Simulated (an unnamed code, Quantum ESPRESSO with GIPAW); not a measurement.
# Al3GaH12O12: predicting 27Al and 71Ga parameters site by site

The structure was built from a prototype and need not be the compound's stable phase.

The model is Al3GaH12O12, made from AlH3O3: 1 of 4 Al replaced by Ga at random, relaxed by DFT.

```
Al Ga H O
1.0
     5.10759    0.00015    0.00085
     0.00016    5.15068   -0.01113
     0.00122   -0.01572    7.29552
Al Ga H O
3 1 12 12
Direct
  0.74812 0.50040 0.50040
  0.24832 0.00162 0.49981
  0.75222 0.49908 0.00068
  0.25258 0.00144 0.99920
  0.58507 0.16888 0.70006
  0.08141 0.33553 0.29960
  0.41984 0.66161 0.79594
  0.91362 0.83064 0.20425
  0.21426 0.46410 0.02000
  0.71930 0.03919 0.98088
  0.78763 0.95796 0.47803
  0.28743 0.54360 0.52171
  0.03385 0.20897 0.74999
  0.53650 0.29669 0.24854
  0.96193 0.70502 0.74580
  0.46557 0.79485 0.25602
  0.57306 0.18295 0.56383
  0.07280 0.31974 0.43595
  0.42745 0.66829 0.93304
  0.91434 0.81903 0.06721
  0.59673 0.17811 0.93730
  0.08234 0.33348 0.06319
  0.41554 0.67994 0.56034
  0.91547 0.82087 0.44025
  0.12582 0.04097 0.74387
  0.63135 0.46288 0.25050
  0.86778 0.53855 0.74952
  0.37309 0.96265 0.25626
```

Atoms are numbered through the whole cell, in this order.

| atom | surroundings | further | mean bond (Å) |
| --- | --- | --- | --- |
| Al1 | Al[6] | nearest cations 6 Al | 1.938 |
| Al2 | Al[6] | nearest cations 4 Al, 2 Ga | 1.931 |
| Al3 | Al[6] | nearest cations 2 Al, 4 Ga | 1.925 |
| Ga4 | Ga[6] | nearest cations 6 Al | 1.999 |

Estimate the calculated NMR parameters of the sites listed (PBE; shieldings by GIPAW, field gradients by a separate PAW run).

Reference lines, from the same functional and files: 27Al: δ = (560.1 − σ) / 0.902, zero at aqueous Al3+, fitted to 7 measured sites in Al2O3, Al2PO4(OH)3, Al2SiO5, AlOOH, AlPO4 and Na2Al2B2O7, with a scatter of 4.0 ppm (standard error over the points kept). Those crystals were relaxed in atoms and cell by the unnamed code on the PAW set used for this model (soft_1). The σ that goes into the line is σ_iso plus the shape term of a spherical sample, 7.6 ppm here. No line is used for 1H: its fit to 5 measured sites scatters by 1.0 ppm, over our bar.

σ_iso holds no macroscopic shape term. C_Q is for 27Al and 71Ga.

```csv
atom,σ_iso (ppm),span (ppm),δ_iso (ppm),C_Q (MHz),η_Q
Al1,537.7,4.9,16.4,2.98,0.63
Al2,537.5,7.6,16.6,3.86,0.58
Al3,536.8,7.2,17.4,-3.20,0.26
Ga4,1681,35,-,4.94,0.48
```

This is a single arrangement with periodic repeats, not an average over the disorder. In tests on four oxide crystals this set-up gave field gradients 4 to 9 % above those of a second PAW code at oxygen, and 6 % below at Al in corundum. The k mesh (2×2×2, shifted) is coarse and was not converged for this cell.

Measured cost of this study's runs, whether or not they are used above (PBE, Al3GaH12O12, 28 atoms), on shared hosts:

| program | run | k-mesh | cutoff | hardware | wall time |
| --- | --- | --- | --- | --- | --- |
| unnamed code | SCF and fields at the nuclei | 3×3×3 | 420 eV | 4 threads of Arm Neoverse V1 | 12 s |

Each time is that of one step. Some steps read the files of earlier runs, which need not all be listed here.

[Logs are printed without paths, hosts, clocks, repeated set-up lines and the standing remarks that a program may print on its own settings, such as how far it seeks lower states.]

[Hosts, paths, dates, database ids (printed as entryN), source tags and the programs' standing remarks are cut or masked in the printed files.]

[Where a shifted k mesh is named, it is that of the shielding runs; field gradients and relaxations by the unnamed code can have run on the unshifted mesh.]

[This study's Quantum ESPRESSO runs used a patched development version (8.0dev).]
